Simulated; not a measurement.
# Collinear magnetic orders of EuSi2Pd2, part 2 of 2

Does EuSi2Pd2 prefer parallel or opposed moments?

Plane-wave spin-polarised DFT; first run at PBEsol with U = 6 eV on Eu f; each input names its own settings.

So far. Step 2 (Run 1 (ferro +)): The run ends ferromagnetic, with moments up to 6.88 μB. Step 3 (Start 2: antiferro q=(0,0,1/2) +−): The run ends antiferromagnetic, with moments up to 6.88 μB, 0.742 meV an atom below the first run in free energy.

In doubt: couplings from runs with rigid moments are approximate, which bears on exchange couplings and what follows from them.

### Step 4. Run 3 (antiferro q=(0,1/2,0) +−)

Level of this step: PBEsol with U = 6 eV on Eu f; plane-wave spin-polarised DFT, collinear, default PAW files, self-consistent single point.

The density is converged from the given moments; the state reached depends on that start.

This order needs a doubled cell of 10 atoms.

This run holds the same structure in another cell (b 5.809 → 11.617 Å, c 11.617 → 5.809 Å).

input.yaml

```yaml
crystal:
  lattice:
    - [-2.1183862774, 2.1183862774, 4.9763781009]
    - [4.2367725548, -4.2367725548, 9.9527562018]
    - [2.1183862774, 2.1183862774, -4.9763781009]
  atoms:
    - { symbol: Eu, position: [0.0, 0.0, 0.0], spin: 7.0 }
    - { symbol: Eu, position: [0.0, 0.5, 0.0], spin: -7.0 }
    - { symbol: Si, position: [0.62154716, 0.31077358, 0.0] }
    - { symbol: Si, position: [0.62154716, 0.81077358, 0.0] }
    - { symbol: Si, position: [0.37845284, 0.18922642, 0.0] }
    - { symbol: Si, position: [0.37845284, 0.68922642, 0.0] }
    - { symbol: Pd, position: [0.25, 0.375, 0.5] }
    - { symbol: Pd, position: [0.25, 0.875, 0.5] }
    - { symbol: Pd, position: [0.75, 0.125, 0.5] }
    - { symbol: Pd, position: [0.75, 0.625, 0.5] }
magnetization:
  spin_polarized: true
kpoints:
  mp_grid: { grid: [14, 7, 14] }
hamiltonian:
  xc: pbesol
  hubbard:
    sites: [{ species: Eu, l: f, u_eff: 6.0 }]
    projectors: ortho-atomic
scf:
  occupations: { method: fermi_dirac, width: 0.1 }
  lower_state_search: "off"
checkpoint:
  write: ground.run
  compress: false
  write_wavefunctions: false
  write_every: 100000
```

Command:

```bash
> dft run input.yaml --threads 4 --pin off --max-ram 8192MiB --backend cpu --events-out ev --progress --plain --runs-dir out
```

Numbers of over 12 decimals in the logs are rounded to 6 here.

The program printed:

```text
[...]
Crystal: 10 atoms, lattice volume = 178.654 Å³
Basis set: ecut = 420 eV, 3483 PW (Γ)
Bands: 82, of which v1, the nominal top of the filled ones, is band 61 counted from 1 (60 counted from 0)
Symmetry: 4 space group operations
[...]
k-points: 372 of 1372
[...]
Starting moments: Σ|m| = 14 μB on 2 of 10 sites
[...]
Free energy (F): -47449.259324 eV
[...]
Internal energy: -47449.054004 eV  (E = F + TS)
E sigma→0 (E₀):  -47449.156664 eV
Entropy (-TS):   -0.205320 eV (-20.532 meV/atom)
Fermi energy:    14.057135 eV
[...]
Occupation matrices written to <dir>
[key lines of the parts left out:]
SCF converged after 16 iterations
Magnetization: 0.0000 μB (61.0000 up, 61.0000 down)
```

Run time: 2.6 min. Hardware: 4 threads of Arm Neoverse V2, shared host; peak memory 6.5 GiB.

Site moment by atom:

```
atom  site moment (μB)
 Eu1              6.88
 Eu2             -6.88
 Si3              0.00
 Si4              0.00
 Si5              0.00
 Si6              0.00
 Pd7              0.00
 Pd8              0.00
 Pd9              0.00
Pd10              0.00
```

The run ends antiferromagnetic, with moments up to 6.88 μB.

### Step 5. Order 4, typed as antiferro q=(1/2,1/2,1/2) +−

This order needs a doubled cell of 10 atoms.

This run holds the same structure in another cell (a 5.809 → 11.617 Å, b 11.617 → 9.953 Å, c 5.809 → 4.237 Å, α 137.2 → 90.0°, β 137.2 → 68.6°, γ 62.1 → 31.0°).

input.yaml, the sections that differ from step 4:

```yaml
crystal:
  lattice:
    - [-4.2367725548, 4.2367725548, 9.9527562018]
    - [0.0, 0.0, 9.9527562018]
    - [0.0, 4.2367725548, 0.0]
  atoms:
    - { symbol: Eu, position: [0.0, 0.0, 0.0], spin: 7.0 }
    - { symbol: Eu, position: [0.5, 0.0, 0.0], spin: -7.0 }
    - { symbol: Si, position: [0.0, 0.62154716, 0.0] }
    - { symbol: Si, position: [0.5, 0.62154716, 0.0] }
    - { symbol: Si, position: [0.0, 0.37845284, 0.0] }
    - { symbol: Si, position: [0.5, 0.37845284, 0.0] }
    - { symbol: Pd, position: [0.5, 0.75, 0.5] }
    - { symbol: Pd, position: [0.0, 0.75, 0.5] }
    - { symbol: Pd, position: [0.0, 0.25, 0.5] }
    - { symbol: Pd, position: [0.5, 0.25, 0.5] }
kpoints:
  mp_grid: { grid: [7, 14, 14] }
# magnetization, hamiltonian, scf, checkpoint: as in step 4
```

The program printed:

```text
[...]
Free energy (F): -47449.267274 eV
[...]
Internal energy: -47449.068520 eV  (E = F + TS)
E sigma→0 (E₀):  -47449.167897 eV
Entropy (-TS):   -0.198753 eV (-19.875 meV/atom)
Fermi energy:    14.060229 eV
[...]
Occupation matrices written to <dir>
[key lines of the parts left out:]
SCF converged after 17 iterations
Magnetization: 0.0000 μB (61.0000 up, 61.0000 down)
```

It took 63 s on 4 threads; peak memory 3.1 GiB.

The run ends antiferromagnetic, with moments up to 6.88 μB, 0.801 meV an atom below the first run in free energy.

### Step 6. Energies of the orders

Lowest of the starts tried; no proof of the ground state. Ranking, by row:

```
                 typed order        final state  order kept  energy over the lowest (meV an atom)  energy (meV a magnetic atom)  largest moment (μB)  net moment (μB a cell)  atoms
antiferro q=(1/2,1/2,1/2) +-  antiferromagnetic         yes                                     0                             0                 6.88                       0     10
    antiferro q=(0,0,1/2) +-  antiferromagnetic         yes                                 0.059                         0.295                6.881                       0     10
    antiferro q=(0,1/2,0) +-  antiferromagnetic         yes                                 0.795                         3.975                6.875                       0     10
                     ferro +      ferromagnetic         yes                                 0.801                         4.003                6.882                   7.153      5
```

### Step 7. Against a Heisenberg model

Couplings from a run on the lowest state (rigid moments), the nearest shells, then any above a tenth of the largest J:

```
 pair  distance (Å)  mean J (meV)  range within the shell (meV)
Eu–Eu          4.24        -0.147                             0
Eu–Eu          5.81       -0.0580                             0
Eu–Eu          5.99        0.0995                             0
Eu–Eu          8.35       -0.0576                             0
Eu–Eu          8.47        0.0736                             0
Eu–Eu          9.47       -0.0066                             0
Eu–Eu          9.95       -0.0483                             0
Eu–Eu         10.27      -0.00451                             0
Eu–Eu         11.62        0.0214                             0
```

With E = −Σ J e·e over ordered pairs, summed pair by pair out to 11.89 Å, the orders cost (meV a magnetic atom):

```
                 typed order  self-consistent  from the couplings
antiferro q=(1/2,1/2,1/2) +-              0.0                 0.0
    antiferro q=(0,0,1/2) +-              0.3                 0.2
    antiferro q=(0,1/2,0) +-              4.0                 1.4
                     ferro +              4.0                 2.8
```

### Step 8. What came out

```yaml
lowest_state_found: antiferromagnetic (typed antiferro q=(1/2,1/2,1/2) +−)
largest_site_moment_in_that_state: 6.88 μB
net_moment_a_cell_in_that_state: 0 μB
next_state: antiferromagnetic, 0.295 meV a magnetic atom higher
```

Of the runs that finished, the antiferromagnetic state from the start «antiferro q=(1/2,1/2,1/2) +−» lies lowest, with moments up to 6.88 μB, 0.30 meV a magnetic atom below the next, another antiferromagnetic state. The two lowest states lie so close that the mesh, the functional or spin–orbit coupling could swap them. The moments on Eu change by no more than 1 % between the orders, so they keep their size. The couplings rank the orders as the self-consistent runs do; the largest miss is 2.59 meV, on an order at 3.97 meV. These are free energies at a smearing of 0.1 eV; extrapolated to zero width the step to the next state is 0.772 meV a magnetic atom.

To bear in mind: Only free energies at a smearing of 0.1 eV are compared; with states at the Fermi level the differences shift at zero width. Only 4 distinct end states were reached, which is no proof of the ground state: further patterns and wavevectors are not in the ranking. The cell is a computed entry of a database, at its computed volume; whether it is the phase that this substance takes at low temperature was not checked, so the results belong to this structure alone. The program's own search for lower states was off in the run that this rests on. The 4f shell is half filled, so it carries no orbital moment to first order.

[Logs and program files are shortened in this print: banners, set-up blocks, solver, clock and traceback lines can be left out without a mark of their own.]

[Logs are printed without paths, hosts, clocks, repeated set-up lines and the standing remarks that a program may print on its own settings, such as how far it seeks lower states.]

[Hosts, paths, dates, database ids (printed as entryN), source tags and the programs' standing remarks are cut or masked in the printed files.]

[Where a cell is said to come from a database of computed structures, the database is the Materials Project.]
